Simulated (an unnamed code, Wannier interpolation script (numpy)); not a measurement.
# Strain and the Hall conductivities of MnAu

How sensitive is the Hall response of MnAu to the lattice?

Method: PBEsol, plane waves, spinors with spin–orbit coupling; Wannier interpolation on the unnamed code's states.

Most raw output is cut from this account.

### Step 1. Set-up

It takes space group P4/mmm (No. 123, tetragonal). Conventional cell: a = 3.189 Å, b = 3.189 Å, c = 3.310 Å, α = 90.00°, β = 90.00°, γ = 90.00°. Nearest to Mn lie 8 Au at 2.80 Å. Nearest to Au lie 8 Mn at 2.80 Å. Farther neighbours are not listed.

The cell is taken from the Materials Project. The cell comes from a database of computed structures and need not be a phase that has been made.

### Step 2. The state with spin–orbit coupling, the unnamed code

Anomalous and spin Hall currents need spin–orbit coupling here, so the states are spinors from the start. The run fixes the density and the energy scale for the windows of the Wannier step. With the coupling on, the direction of the moments lowers the symmetry and decides which components may be finite. A path through the zone is solved too, as a test for the model.

Starting order: parallel moments, majority spin along (0.00, 0.00, 1.00).

File input.yaml:

```yaml
crystal:
  lattice:
    - [3.188725, 0.0, 0.0]
    - [0.0, 3.188725, 0.0]
    - [0.0, 0.0, 3.309863]
  atoms:
    - { symbol: Mn, position: [0.5, 0.5, 0.5], spin: 3.5, spin_axis: [0.0, 0.0, 1.0] }
    - { symbol: Au, position: [0.0, 0.0, 0.0] }
kpoints:
  mp_grid: { grid: [7, 7, 6] }
  band_path:
    path:
      - [0.0, 0.0, 0.0]
      - [0.0, 0.5, 0.0]
      - [0.5, 0.5, 0.0]
      - [0.0, 0.0, 0.0]
      - [0.0, 0.0, 0.5]
      - [0.0, 0.5, 0.5]
    npoints: 15
scf:
  occupations: { method: fermi_dirac, width: 0.05 }
  n_extra_bands: 20
  max_iter: 120
hamiltonian:
  xc: pbesol
  pseudopotentials: { kind: nc_fr }
magnetization:
  noncollinear: true
  spin_orbit: true
basis:
  ecutwfc: 1040.0
output:
  write_bands: true
  eigenvalues: true
checkpoint:
  write: ck
```

On the command line:

```sh
> dft run input.yaml --threads 2 --pin off --max-ram 5120MiB --backend cpu --events-out ev --progress --plain --runs-dir out
```

It took 74 s on 2 threads of Arm Neoverse V1, shared host; peak memory 0.7 GiB.

This step gave:

```
Fermi energy  : 16.90 eV
magnetization : 4.177 μB
```

The run ends ferromagnetic, in the typed pattern.

The cutoff lies under the one recommended for these potentials, to save time; total energies need not be converged at it.

### Step 3. Wannier functions

Hall sums need up to millions of k-points, far too many to solve directly. Wannier functions carry the Hamiltonian from a coarse mesh to any point. States in the frozen window are kept exactly on the mesh, and the wide outer window gives the s and p orbitals states to project on.

Trial orbitals: Mn 4s, Mn 4p, Mn 3d, Au 6s, Au 6p and Au 5d (36 spinor functions). The windows are counted from the Fermi energy of the run before: outer to 37.9 eV above it, frozen to 3.0 eV.

input.yaml, the sections that differ from step 2:

```yaml
kpoints:
  mp_grid: { grid: [7, 7, 6] }
checkpoint:
  read: ck
  post_process_only: true
output:
  wannier:
    kmesh: [4, 4, 4]
    projections:
      - { species: Mn, l: s, shell: 4 }
      - { species: Mn, l: p, shell: 4 }
      - { species: Mn, l: d, shell: 3 }
      - { species: Au, l: s, shell: 6 }
      - { species: Au, l: p, shell: 6 }
      - { species: Au, l: d, shell: 5 }
    seedname: w
    disentanglement: { window: [7.58, 54.79], frozen_window: [7.58, 19.9] }
# crystal, scf, hamiltonian, magnetization, basis: as in step 2
```

Wall time 2.5 min (2 threads); peak memory 1.1 GiB.

The run warns that some states missed the solver's threshold; the test on the path below shows whether that reached the model.

The run wrote the overlaps, projections and energies for the next step.

### Step 4. Sums over the zone

Now the model is summed over the zone. Several meshes show the convergence; the finer ones use the symmetry of the state to skip equivalent points.

A script picks the subspace from the projections, lowers the spread by a short descent, and takes spin and orbital operators from the orthonormalised projections. Pairs of states closer than 0.02 eV are damped in the spin and orbital sums (the key broadening serves the optics alone). Meshes are rounded to multiples of the Wannier mesh, and the results are averaged over the point group, which imposes its zeros and equalities. The tops of the windows are set anew from the energies on the Wannier mesh. Vectors are given as (σ_yz, σ_zx, σ_xy). The axis is that of the majority spin, which the programs print as a positive magnetization (up less down electrons); the magnetic moment of electrons points against their spin, so papers that count along it give the other sign.

File berry.in:

```
seed = w
model = projections
fermi_energy = 16.90441
temperature = 300
threads = 2
electrons = 18
moments = -0.000 0.000 3.687  0.000 0.000 0.122
meshes = 16 16 16  36 36 36  56 56 56
reduce_mesh = true
outer_window = 7.58 54.68
frozen_window = 7.58 19.90
subspace_iterations = 15
spread_steps = 150
start = atomic
broadening = 0.2
plane = -0.5 -0.5 -0.0  1 0 0  0 1 0
plane_points = 61
node_window = 0.2
node_mesh = 14
tight_binding_limit = true
bands_file = bands.tsv
path = 0 0 0  0 0.5 0  0.5 0.5 0  0 0 0  0 0 0.5  0 0.5 0.5
check_window = 1.5
```

On the command line:

```sh
> python berry.py berry.in
```

Elapsed: 64 s, on 2 threads; peak memory 0.33 GiB; 1.8 min of CPU time.

Counting electrons on the dense mesh moves the Fermi energy by +26 meV from the typed one; the mesh and smearing of the self-consistent run and the miss of the model all enter. All sums of the script use the moved value.

The model follows the run's bands within 1.5 eV of the Fermi energy to 9.7 meV r.m.s. and 50 meV at worst, inside the 50 and 400 meV that were set as limits.

On the meshes from coarse to fine the Hall conductivity along the spin axis at 300 K reads -230, -195 and -216 S/cm. The last step changes it by about 10 %.

On the meshes from coarse to fine the spin Hall component z:xy at 300 K reads 67, 91 and 76 (hbar/e) S/cm. The last step changes it by about 19 %, so the sum is not converged.

T = 300 K, mesh [56, 56, 56]. Table of anomalous Hall conductivity, xy by shift of the Fermi energy, zero at the neutral filling:

shift of the Fermi energy (eV), anomalous Hall conductivity, xy (S/cm) and a bar from the least value:
```
    -1.50         87 ###############
    -1.40        374 ######################
    -1.35        614 #############################
    -1.25        666 ##############################
    -1.20        393 #######################
    -1.10       -134 #########
    -1.00        -77 ###########
    -0.95       -115 ##########
    -0.85       -155 #########
    -0.75       -193 ########
    -0.70       -197 ########
    -0.60       -213 #######
    -0.55       -222 #######
    -0.45       -231 #######
    -0.35       -205 #######
    -0.30       -230 #######
    -0.20       -268 ######
    -0.10       -197 ########
    -0.05       -183 ########
     0.00       -216 #######
     0.05       -231 #######
     0.10       -196 ########
     0.20       -163 #########
     0.30       -342 ####
     0.35       -400 ##
     0.45       -491 
     0.55       -441 #
     0.60       -337 ####
     0.70       -262 ######
     0.75       -259 ######
     0.85        -94 ##########
     0.95        281 ####################
     1.00        259 ###################
     1.10        143 ################
     1.20         72 ###############
     1.25         80 ###############
     1.35        158 #################
     1.40        242 ###################
     1.50        236 ###################
```

T = 300 K, mesh [56, 56, 56]. Spin Hall conductivity, z:xy against shift of the Fermi energy, zero at the neutral filling:

```tsv
shift of the Fermi energy (eV)	spin Hall conductivity, z:xy ((hbar/e) S/cm)
-1.50	610
-1.35	544
-1.20	452
-1.05	397
-0.95	378
-0.80	377
-0.65	328
-0.50	278
-0.35	240
-0.20	183
-0.05	91.8
0.00	76.4
0.05	75.8
0.20	154
0.35	257
0.50	185
0.65	69.2
0.80	-10.4
0.95	90.2
1.05	73.8
1.20	28.7
1.35	-1.5
1.50	-36
```

### Step 5. The state with spin–orbit coupling, the unnamed code

The cell is changed (volume strain -0.030, counted from the unstrained cell), and the chain is run anew.

Starting order: parallel moments, majority spin along (0.00, 0.00, 1.00).

The cell differs from the one that the last finished run ended in (a 3.189 → 3.157 Å, b 3.189 → 3.157 Å, c 3.310 → 3.276 Å).

input.yaml, the sections that differ from step 3:

```yaml
crystal:
  lattice:
    - [3.15651345, 0.0, 0.0]
    - [0.0, 3.15651345, 0.0]
    - [0.0, 0.0, 3.27642775]
  atoms:
    - { symbol: Mn, position: [0.5, 0.5, 0.5], spin: 3.5, spin_axis: [0.0, 0.0, 1.0] }
    - { symbol: Au, position: [0.0, 0.0, 0.0] }
kpoints:
  mp_grid: { grid: [7, 7, 6] }
  band_path:
    path:
      - [0.0, 0.0, 0.0]
      - [0.0, 0.5, 0.0]
      - [0.5, 0.5, 0.0]
      - [0.0, 0.0, 0.0]
      - [0.0, 0.0, 0.5]
      - [0.0, 0.5, 0.5]
    npoints: 15
output:
  write_bands: true
  eigenvalues: true
checkpoint:
  write: ck
# scf, hamiltonian, magnetization, basis: as in step 3
```

On the command line:

```sh
> dft run input.yaml --threads 2 --pin off --max-ram 5120MiB --backend cpu --events-out ev --progress --plain --runs-dir out
```

The job ended after 72 s (2 threads; peak memory 0.7 GiB; 2.4 min of CPU time).

Read from the output:

```yaml
fermi_energy: 17.57 eV
magnetization: 4.116 μB
```

The run ends ferromagnetic, in the typed pattern.

### Step 6. The Wannier set

The Wannier step is made anew for this run.

Trial orbitals: Mn 4s, Mn 4p, Mn 3d, Au 6s, Au 6p and Au 5d (36 spinor functions). The windows are counted from the Fermi energy of the run before: outer to 38.7 eV above it, frozen to 3.0 eV.

input.yaml, the sections that differ from step 5:

```yaml
kpoints:
  mp_grid: { grid: [7, 7, 6] }
checkpoint:
  read: ck
  post_process_only: true
output:
  wannier:
    kmesh: [4, 4, 4]
    projections:
      - { species: Mn, l: s, shell: 4 }
      - { species: Mn, l: p, shell: 4 }
      - { species: Mn, l: d, shell: 3 }
      - { species: Au, l: s, shell: 6 }
      - { species: Au, l: p, shell: 6 }
      - { species: Au, l: d, shell: 5 }
    seedname: w
    disentanglement:
      window: [8.02, 56.23]
      frozen_window: [8.02, 20.57]
      conv_tol: 1.0e-07
      mix: 1.0
    minimise: true
    conv_tol: 1.0e-05
    max_iter: 1500
    write_tb: true
    ahc: { kmesh: [16, 16, 16], sigma_tolerance_s_per_cm: 25.0 }
# crystal, scf, hamiltonian, magnetization, basis: as in step 5
```

It took 3.5 min on 2 threads; peak memory 1 GiB.

Numbers from this step:

```
gauge-invariant spread                         : 25.22 Å²
total spread                                   : 31.03 Å²
line searches of the spread                    : 38
subspace iterations                            : 43
mean miss of frozen states between mesh points : 0.007695 eV
```

The run warns that some states missed the solver's threshold; the test on the path below shows whether that reached the model.

### Step 7. Sums over the zone

The script again builds its own model from the overlaps and sums it.

File berry.in:

```
seed = w
model = projections
fermi_energy = 17.56947
temperature = 300
threads = 2
electrons = 18
moments = -0.000 -0.000 3.637  -0.000 -0.000 0.128
meshes = 16 16 16  36 36 36  56 56 56
reduce_mesh = true
outer_window = 8.02 55.92
frozen_window = 8.02 20.57
subspace_iterations = 15
spread_steps = 150
start = atomic
broadening = 0.1
plane = -0.0 -0.5 -0.5  0 1 0  0 0 1
plane_points = 61
node_window = 0.2
node_mesh = 14
tight_binding_limit = true
bands_file = bands.tsv
path = 0 0 0  0 0.5 0  0.5 0.5 0  0 0 0  0 0 0.5  0 0.5 0.5
check_window = 1.5
```

On the command line:

```sh
> python berry.py berry.in
```

Run time: 63 s. Hardware: 2 threads; peak memory 0.35 GiB; 1.8 min of CPU time.

Counting electrons on the dense mesh moves the Fermi energy by +24 meV from the typed one; the mesh and smearing of the self-consistent run and the miss of the model all enter. All sums of the script use the moved value.

The model follows the run's bands within 1.5 eV of the Fermi energy to 13 meV r.m.s. and 107 meV at worst, inside the 50 and 400 meV that were set as limits.

On the meshes from coarse to fine the Hall conductivity along the spin axis at 300 K reads -249, -46 and -239 S/cm. The last step changes it by about 81 %, so the sum is not converged.

On the meshes from coarse to fine the spin Hall component z:xy at 300 K reads 128, 71 and 86 (hbar/e) S/cm. The last step changes it by about 17 %, so the sum is not converged.

### Step 8. The other members

The remaining members follow the same steps, on meshes that follow the cell. Their meshes and the values on the three meshes of the zone sum are listed; a run whose values don't stand shows the reason.

```tsv
run	SCF mesh	Wannier mesh	finest sum	net moment (μB)	Hall value where the run is magnetic, else spin Hall, on the three meshes
volume strain +0.030	7×7×6	4×4×4	56×56×56	4.22	-189, -122, -176
axial strain +0.080	7×7×6	5×5×4	50×50×40	4.01	-242, -224, -123
axial strain +0.020	7×7×6	4×4×4	56×56×56	4.08	-75, -97, -129
```

### Step 9. Side by side

```tsv
run	Hall conductivity along the spin axis (S/cm)	spin Hall conductivity ((hbar/e) S/cm)	miss along the path near the Fermi energy, r.m.s. (eV)	core-minutes
unstrained	-216	76	0.00973	9.6
volume strain -0.030	-239	86	0.0128	12
volume strain +0.030	-176	67	0.00964	9.7
axial strain +0.080	-123	205	0.0168	13
axial strain +0.020	-129	92	0.0143	9.6
```

The runs together. Anomalous Hall conductivity against shift of the Fermi energy, zero at the neutral filling:

```tsv
shift of the Fermi energy (eV)	unstrained (S/cm)	volume strain -0.030 (S/cm)	volume strain +0.030 (S/cm)	axial strain +0.080 (S/cm)	axial strain +0.020 (S/cm)
-1.50	86.6	396	-47	820	159
-1.35	614	442	358	1974	507
-1.20	393	263	471	1568	666
-1.05	-85	175	17	-23.7	-70.1
-0.90	-141	-194	-122	327	-193
-0.75	-193	-216	-162	77.8	-191
-0.60	-213	-277	-188	-203	-172
-0.45	-231	-271	-186	-156	-140
-0.30	-230	-306	-135	10.9	-94.2
-0.15	-250	-318	-273	-47.3	-138
0.00	-216	-239	-176	-123	-129
0.15	-109	-88.4	-162	-261	-207
0.30	-342	-366	-336	-309	-378
0.45	-491	-532	-375	-492	-440
0.60	-337	-251	-447	-480	-247
0.75	-259	-118	-288	-235	-136
0.90	57	269	-96.9	-216	-111
1.05	183	174	175	-386	79.7
1.20	72.1	75.1	64.4	-126	74.9
1.35	158	222	172	119	138
1.50	236	377	254	-99.6	169
```

### Step 10. Results

* Hall conductivity along the spin axis, unstrained: -216 S/cm
* Hall conductivity along the spin axis, volume strain -0.030: -239 S/cm, in doubt
* Hall conductivity along the spin axis, volume strain +0.030: -176 S/cm, in doubt
* Hall conductivity along the spin axis, axial strain +0.080: -123 S/cm, in doubt
* Hall conductivity along the spin axis, axial strain +0.020: -129 S/cm, in doubt

**Reading.** The Hall conductivity along the spin axis spans -239 to -123, but some of these values are in doubt, so no trend is shown. Atoms moved with the cell and were not relaxed. In doubt for unstrained: the spin Hall value (not converged in the mesh; on the coarsest mesh the averaging over the point group removed a part that isn't small against it). In doubt for volume strain -0.030: the Hall value (not converged in the mesh) and the spin Hall value (not converged in the mesh; on the coarsest mesh the averaging over the point group removed a part that isn't small against it). In doubt for volume strain +0.030: the Hall value (not converged in the mesh) and the spin Hall value (on the coarsest mesh the averaging over the point group removed a part that isn't small against it). In doubt for axial strain +0.080: the Hall value (not converged in the mesh) and the spin Hall value (not converged in the mesh). In doubt for axial strain +0.020: the Hall value (not converged in the mesh; on the coarsest mesh the averaging over the point group removed a part that isn't small against it) and the spin Hall value (not converged in the mesh; on the coarsest mesh the averaging over the point group removed a part that isn't small against it). The net moments of the self-consistent runs, an atom, are 2.09 μB (unstrained), 2.06 μB (volume strain -0.030), 2.11 μB (volume strain +0.030), 2.00 μB (axial strain +0.080) and 2.04 μB (axial strain +0.020). The last mesh step of the sums reaches 192 S/cm, and differences under that aren't resolved. The key l_leaves_out is set in some of the runs alone, so the orbital Hall values in their logs rest on different operators. Some of the Wannier steps also ran the program's own minimisation, which adds to their cost and isn't used in the sums. Axial strain changes the main axis by the stated share at fixed volume. Only the intrinsic part is computed; wherever there are carriers, scattering adds side-jump and skew parts of either sign. The typed magnetic state was kept; it was not shown to be the lowest, and a real sample may order otherwise. The cell comes from a database of computed structures and need not be a phase that has been made.

[Logs and program files are shortened in this print: banners, set-up blocks, solver, clock and traceback lines can be left out without a mark of their own.]

[Logs are printed without paths, hosts, clocks, repeated set-up lines and the standing remarks that a program may print on its own settings, such as how far it seeks lower states.]

[Hosts, paths, dates, database ids (printed as entryN), source tags and the programs' standing remarks are cut or masked in the printed files.]

[Where a cell is said to come from a database of computed structures, the database is the Materials Project.]

[Lattice constants of own cells that a recipe calls measured were typed without a cited source.]
